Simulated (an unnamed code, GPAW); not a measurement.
## Second-order optical response of RbS3F (model structure)

Aim: the second-order susceptibility of RbS3F (model structure), which has no centre of inversion. The cell was made here by substitution or stacking, whether or not such a phase is known. It was built so: All Cl replaced by F and O replaced by S in the R3m structure of RbClO3. The cell is first relaxed with the unnamed code.

Main program and level: GPAW 26.7.0; DFT, RPBE, plane-wave PAW (GPAW data sets), scalar-relativistic, independent-particle second-harmonic generation.

**1. Set-up**

Symmetry: R3m, No. 160, trigonal system. The conventional cell has a = 6.851 Å, b = 6.851 Å, c = 9.191 Å, α = 90.00°, β = 90.00°, γ = 120.00°. Nearest to Rb lie 9 S at 3.46 to 3.50 Å. Nearest to S lie 1 F at 1.66 Å. Nearest to F lie 3 S at 1.66 Å. All Cl replaced by F and O replaced by S in the R3m structure of RbClO3. Farther neighbours and most contacts between anions are not listed.

**2. Relaxation**

Spectra hang on bond lengths, so the cell is first brought to its minimum.

This step: DFT, RPBE, plane-wave PAW, default files, scalar-relativistic, relaxation (unnamed code).

File input.yaml:

```yaml
crystal:
  lattice:
    - [3.42557846, 1.97775865, 3.06382718]
    - [-3.42557846, 1.97775865, 3.06382718]
    - [0.0, -3.95551729, 3.06382718]
  atoms:
    - { symbol: Rb, position: [0.0, 0.0, 0.0] }
    - { symbol: S, position: [0.1389, 0.5277, 0.5277] }
    - { symbol: S, position: [0.5277, 0.5277, 0.1389] }
    - { symbol: S, position: [0.5277, 0.1389, 0.5277] }
    - { symbol: F, position: [0.4668, 0.4668, 0.4668] }
kpoints:
  mp_grid: { grid: [5, 5, 5] }
scf:
  occupations: { method: fermi_dirac, width: 0.05 }
hamiltonian:
  xc: rpbe
output:
  forces: true
  stress: true
relax:
  f_tol: 0.02
  max_steps: 50
  cell: {}
```

Command:

```bash
$ dft run input.yaml --threads 1 --pin off --max-ram 4096MiB --backend cpu --events-out ev --progress --plain --runs-dir out
```

Numbers of over 12 decimals in the logs are rounded to 6 here.

The program printed:

```text
Engine: dft, aarch64-unknown-linux-gnu
Pseudopotentials: kind: paw
Pseudopotential: Rb, paw, valence charge 9, recommended cutoff 420 eV (normal), Rb.paw
Pseudopotential: S, paw, valence charge 6, recommended cutoff 420 eV (normal), S.paw
Pseudopotential: F, paw, valence charge 7, recommended cutoff 420 eV (normal), F.paw
Functional definition: RPBE
  parameter kappa = 0.804
[...]
cell:  # Å, volume = 194.6997 Å³
    - [3.332265, 1.923884, 5.061689]
    - [-3.332265, 1.923884, 5.061689]
    - [0, -3.847769, 5.061689]
  atoms:
    - { symbol: Rb, position: [0.191034, 0.191034, 0.191034] }
    - { symbol: S, position: [-0.083792, 0.595898, 0.595898] }
    - { symbol: S, position: [0.595898, 0.595898, -0.083792] }
    - { symbol: S, position: [0.595898, -0.083792, 0.595898] }
    - { symbol: F, position: [0.362063, 0.362063, 0.362063] }
[key lines of the parts left out:]
SCF converged after 6 iterations
Free energy (F): -6801.837165 eV
Fermi energy:    1.363817 eV
P = ⅓ Tr σ = 0.0170 GPa (0.170 kbar)
```

Run time: 3.6 min. Hardware: 1 thread of Arm Neoverse V2, shared host; peak memory 0.39 GiB.

The steps of the relaxation (22 of 45):

| step | energy less that of the first step (eV) | largest force component (eV/Å) | pressure (GPa) | volume (Å³) |
| --- | --- | --- | --- | --- |
| 1 | 0.0000 | 7.2015 | 17.05 | 124.54 |
| 3 | -3.1886 | 1.6294 | 2.97 | 137.10 |
| 5 | -4.0275 | 0.6904 | -0.68 | 124.41 |
| 7 | -5.7904 | 2.2283 | -1.68 | 112.28 |
| 9 | -7.6062 | 3.4140 | 13.92 | 104.86 |
| 11 | -8.6218 | 0.4586 | 1.95 | 123.05 |
| 14 | -8.8195 | 0.0660 | 0.19 | 144.73 |
| 16 | -8.8223 | 0.0223 | -0.04 | 147.44 |
| 18 | -8.8224 | 0.0016 | 0.00 | 147.46 |
| 20 | -8.8827 | 0.0638 | 0.38 | 153.49 |
| 22 | -8.9189 | 0.0564 | 0.04 | 163.43 |
| 24 | -8.9271 | 0.1708 | 0.11 | 160.85 |
| 26 | -8.9337 | 0.0059 | 0.02 | 161.51 |
| 28* | -9.0016 | 0.0123 | 0.42 | 161.85 |
| 30 | -9.0706 | 0.0097 | 0.24 | 170.13 |
| 32 | -9.0878 | 0.0215 | -0.21 | 180.50 |
| 35 | -9.0940 | 0.0035 | 0.01 | 176.77 |
| 37 | -9.1573 | 0.0152 | 0.17 | 181.12 |
| 39 | -9.1673 | 0.0028 | 0.01 | 188.47 |
| 41* | -9.1826 | 0.0027 | 0.08 | 189.17 |
| 43 | -9.1847 | 0.0730 | 0.08 | 194.45 |
| 45* | -9.1882 | 0.0016 | 0.02 | 194.70 |

Relaxation steps marked * repeat the geometry before them on a plane-wave basis chosen anew for their cell, so energy and pressure can jump there. Other such steps can lie between the rows shown. Relaxation step 24 was tried and not accepted.

The run keeps the 6 symmetry operations that it works with, so distortions that break them were not tested.

| cell as run | before | after | change |
| --- | --- | --- | --- |
| a (Å) | 5.003 | 6.358 | +27.1 % |
| b (Å) | 5.003 | 6.358 | +27.1 % |
| c (Å) | 5.003 | 6.358 | +27.1 % |
| α (°) | 86.42 | 63.21 | -26.9 % |
| β (°) | 86.42 | 63.21 | -26.9 % |
| γ (°) | 86.42 | 63.21 | -26.9 % |
| volume (Å³/atom) | 24.91 | 38.94 | +56.3 % |

The atoms that moved most (Å, as changes of fractional coordinates times the final cell):

| atom | dx | dy | dz | length |
| --- | --- | --- | --- | --- |
| Rb1 | 0.000 | 0.000 | 2.901 | 2.901 |
| F5 | 0.000 | 0.000 | -1.590 | 1.590 |
| S3 | 0.000 | 1.119 | -0.437 | 1.201 |
| S2 | -0.969 | -0.560 | -0.437 | 1.201 |
| S4 | 0.969 | -0.560 | -0.437 | 1.201 |

The relaxed structure:

```
Rb S F
1.0
     3.33227    1.92388    5.06169
    -3.33227    1.92388    5.06169
     0.00000   -3.84777    5.06169
Rb S F
1 3 1
Direct
  0.19103 0.19103 0.19103
  0.91621 0.59590 0.59590
  0.59590 0.59590 0.91621
  0.59590 0.91621 0.59590
  0.36206 0.36206 0.36206
```

The relaxation ends with a largest force component of 0.0016 eV/Å and a pressure of 0.02 GPa.

**3. Ground state**

First the ground state: is it a metal or has it a gap?

This step: DFT, RPBE, plane-wave PAW (GPAW data sets), scalar-relativistic, ground state (GPAW 26.7.0).

File gs.py:

```python
from ase import Atoms
from ase.dft.bandgap import bandgap
from gpaw import GPAW, PW, FermiDirac

atoms = Atoms(['Rb', 'S', 'S', 'S', 'F'],
              cell=[[3.33226541, 1.92388434, 5.06168876],
                    [-3.33226541, 1.92388434, 5.06168876],
                    [0.00000000, -3.84776866, 5.06168877]],
              scaled_positions=[[0.19103395, 0.19103395, 0.19103395],
                                [0.91620768, 0.59589792, 0.59589792],
                                [0.59589792, 0.59589792, 0.91620768],
                                [0.59589792, 0.91620768, 0.59589792],
                                [0.36206254, 0.36206254, 0.36206254]],
              pbc=[True, True, True])
atoms.calc = GPAW(mode=PW(450), xc='RPBE', kpts={'size': (4, 4, 4), 'gamma': True},
                  occupations=FermiDirac(0.05), maxiter=150, txt='gs.txt')
print('energy (eV)', atoms.get_potential_energy())
print('Fermi level (eV)', atoms.calc.get_fermi_level())
print('valence electrons', atoms.calc.get_number_of_electrons())
print('gap (eV)', bandgap(atoms.calc, output=None)[0])
print('direct gap (eV)', bandgap(atoms.calc, direct=True, output=None)[0])
atoms.calc.write('gs.gpw')
```

Command:

```bash
$ OMP_NUM_THREADS=1 python gs.py
```

The program printed:

```text
__  _  _
 | _ |_)|_||  |
 |__||  | ||/\| - 26.7.0

Versions:
  Python: 3.12.14
  ASE:    3.29.0
  Numpy:  2.5.5
  Scipy:  1.18.1
  Libxc:  7.0.0

Input parameters:
  mode=PW(ecut=450.000000),
  kpts=MonkhorstPack(size=(4, 4, 4), gamma=True),
  maxiter=150,
  occupations=Occupations(name='fermi-dirac', width=0.05, fixmagmom=False),
  xc=XC(name='RPBE')

Diagonalizing LCAO Hamiltonian
Converting LCAO to pw mode

[...]
|         19 |         3.279 |     0.000 |
|         20 |         3.414 |     0.000 |

Gap: 1.894 eV
Transition (v -> c):
  (s=0, k=2, n=16, [0.00, 0.00, 0.50]) -> (s=0, k=3, n=17, [0.25, -0.25, 0.00])
Direct/indirect transitions are different
Direct gap: 1.895 eV
Transition at: (s=0, k=2, n=16, [0.00, 0.00, 0.50])

--- standard output ---
energy (eV) -16.782369
Fermi level (eV) 0.728789
valence electrons 34.0
gap (eV) 1.894035
direct gap (eV) 1.895465
[key lines of the parts left out:]
Converged in 10 steps
Free energy:     -16.782369
dipole moment: (-0.000000, -0.000000, 15.117606)  # |e|*Ang
```

This step gave:

```
energy                 : -16.78 eV
Fermi energy           : 0.7288 eV
gap on the k-mesh      : 1.894 eV
direct gap on the mesh : 1.895 eV
electrons              : 34
```

There is a gap, 1.89 eV on this mesh (points off the mesh can give less).

**4. Momentum matrix elements**

Second-order sums need momentum matrix elements between all pairs of bands on a mesh that isn't folded by the point group.

This step: DFT, RPBE, plane-wave PAW (GPAW data sets), scalar-relativistic, bands at fixed density, momentum matrix elements (GPAW 26.7.0).

File nlo.py:

```python
from ase.dft.bandgap import bandgap
from gpaw import GPAW, FermiDirac
from gpaw.nlopt.matrixel import make_nlodata

calc = GPAW('gs.gpw').fixed_density(kpts={'size': (4, 4, 4), 'gamma': True}, nbands=42, convergence={'bands': 36},
                                    occupations=FermiDirac(0.001), symmetry={'point_group': False, 'time_reversal': True}, txt='nlo.txt')
print('gap (eV)', bandgap(calc, output=None)[0])
print('direct gap (eV)', bandgap(calc, direct=True, output=None)[0])
print('top band over the Fermi level (eV)', min(calc.get_eigenvalues(kpt=k)[35] for k in range(len(calc.get_ibz_k_points()))) - calc.get_fermi_level())
calc.write('nlo.gpw', mode='all')
make_nlodata('nlo.gpw', ni=5, nf=36).write('mml.npz')
```

Command:

```bash
$ OMP_NUM_THREADS=1 python nlo.py
```

The program printed:

```text
Diagonalizing LCAO Hamiltonian
Converting LCAO to pw mode
convergence criteria:
- Maximum integral of absolute [eigenst]ate change: 4e-08 eV^2 / valence electron
maximum number of iterations: 150

SCF iterations
|iter     |      energy | eigst |  dens |
|iter:   1||             | +2.84 |       |
|iter:   2||             | +1.45 |       |
|iter:   3||             | +0.52 |       |
[...]
|iter:  13||             | -6.60 |       |
|iter:  14||             | -7.10 |       |
|iter:  15||             | -7.56c|       |
SCF steps: 15
  __  _  _
 | _ |_)|_||  |
[...]
Versions:
  Python: 3.12.14
  ASE:    3.29.0
  Numpy:  2.5.5
  Scipy:  1.18.1
  Libxc:  7.0.0

Input parameters:
  mode=PW(ecut=450.000000),
  convergence={'bands': 36},
  gpts=array([32, 32, 32]),
  kpts=MonkhorstPack(size=(4, 4, 4), gamma=True),
  maxiter=150,
  nbands=42,
  occupations=Occupations(name='fermi-dirac', width=0.001, fixmagmom=False),
  parallel={},
  symmetry=Symmetry(point_group=False),
  xc=XC(name='RPBE')

--- standard output ---
gap (eV) 1.894035
direct gap (eV) 1.895465
top band over the Fermi level (eV) 10.258103
Calculating momentum matrix elements for spin channel 0.
```

**5. Second-harmonic generation**

The second-order response, which needs sums over three bands.

This step: DFT, RPBE, plane-wave PAW (GPAW data sets), scalar-relativistic, independent-particle second-harmonic generation (GPAW 26.7.0).

File shg.py:

```python
import numpy as np
from gpaw.mpi import world
from gpaw.nlopt.basic import NLOData
from gpaw.nlopt.shg import get_shg

nlodata = NLOData.load('mml.npz', comm=world)
w = np.linspace(0.05, 6, 121)
for pol in ['xxy', 'xxz', 'zxx', 'zzz']:
    x = get_shg(nlodata, freqs=w, eta=0.05, pol=pol, eshift=1.0, gauge='lg', out_name=f'shg_{pol}.npy')
    np.savetxt(f'shg_{pol}.txt', np.c_[w, x[1].real * 1e12, x[1].imag * 1e12], fmt='%.5g', header='eV, Re and Im chi(2) in pm/V')
```

Command:

```bash
$ OMP_NUM_THREADS=1 python shg.py
```

The program printed:

```text

--- standard output ---
Calculating SHG spectrum (in 1 cores).
Calculation in the lg gauge for element xxy.

Calculating SHG spectrum (in 1 cores).
Calculation in the lg gauge for element xxz.

Calculating SHG spectrum (in 1 cores).
Calculation in the lg gauge for element zxx.

Calculating SHG spectrum (in 1 cores).
Calculation in the lg gauge for element zzz.
```

Numbers from this step:

- largest chi(2) component at low energy: 17.69 pm/V
- largest chi(2) at a resonance: 242.7 pm/V

Sum at mesh points, not converged in k. |χ(2)(−2ω;ω,ω)| against pump photon energy:

| pump photon energy (eV) | xxy (pm/V) | xxz (pm/V) | zxx (pm/V) | zzz (pm/V) |
| --- | --- | --- | --- | --- |
| 0.25 | 17.9 | 0.0311 | 1.94 | 2.13 |
| 0.50 | 18.7 | 0.0208 | 2.02 | 2.21 |
| 0.75 | 20.2 | 0.00808 | 2.18 | 2.36 |
| 1.00 | 22.5 | 0.0615 | 2.47 | 2.64 |
| 1.25 | 26.4 | 0.218 | 3.12 | 3.23 |
| 1.50 | 33.7 | 1.22 | 5.01 | 5.04 |
| 1.75 | 41.6 | 0.872 | 2.74 | 4.50 |
| 2.00 | 79.0 | 5.12 | 11.4 | 1.46 |
| 2.25 | 55.7 | 2.76 | 5.02 | 1.69 |
| 2.50 | 157 | 6.10 | 5.63 | 12.9 |
| 2.75 | 236 | 4.27 | 6.98 | 19.8 |
| 3.00 | 197 | 5.67 | 7.06 | 12.1 |
| 3.25 | 80.8 | 3.19 | 8.08 | 10.2 |
| 3.50 | 172 | 3.17 | 15.7 | 9.70 |
| 3.75 | 150 | 12.7 | 11.0 | 7.28 |
| 4.00 | 119 | 3.93 | 4.29 | 4.36 |
| 4.25 | 157 | 2.56 | 15.3 | 3.25 |
| 4.50 | 165 | 13.2 | 7.72 | 14.8 |
| 4.75 | 75.2 | 9.13 | 6.07 | 23.2 |
| 5.00 | 25.1 | 5.39 | 17.0 | 15.6 |
| 5.25 | 35.6 | 5.45 | 40.4 | 18.5 |
| 5.50 | 82.1 | 8.63 | 26.2 | 11.8 |
| 5.75 | 97.8 | 8.12 | 15.0 | 4.60 |
| 6.00 | 62.5 | 2.80 | 16.3 | 9.54 |

**6. Results**

```yaml
largest_chi_2_component_at_low_energy_second_harmonic_generation_xxy_scissors_1_ev: 17.7 pm/V
```

**Reading.** The largest component at low energy is 17.7 pm/V with a scissors shift of 1 eV; the highest resonance of the components run reaches 243 pm/V on the program's fine grid, a height that hangs on mesh and broadening. Heights and fine structure depend on the k-mesh and the broadening typed. These are independent-particle sums without local fields or excitons; the scissors shift is typed, and χ(2) falls as the gap grows. Second-order sums converge slowly in k, and this mesh is coarse, so single components can be off by a large factor. Besides steps told in other documents, this task had 2 runs with a known fault of program or setting; those not told in a step above aren't shown.

[Machine, clock and banner lines and Python warnings are left out of the logs.]

[Logs are printed without paths, hosts, clocks, repeated set-up lines and the standing remarks that a program may print on its own settings, such as how far it seeks lower states.]

[Hosts, paths, dates, database ids (printed as entryN), source tags and the programs' standing remarks are cut or masked in the printed files.]
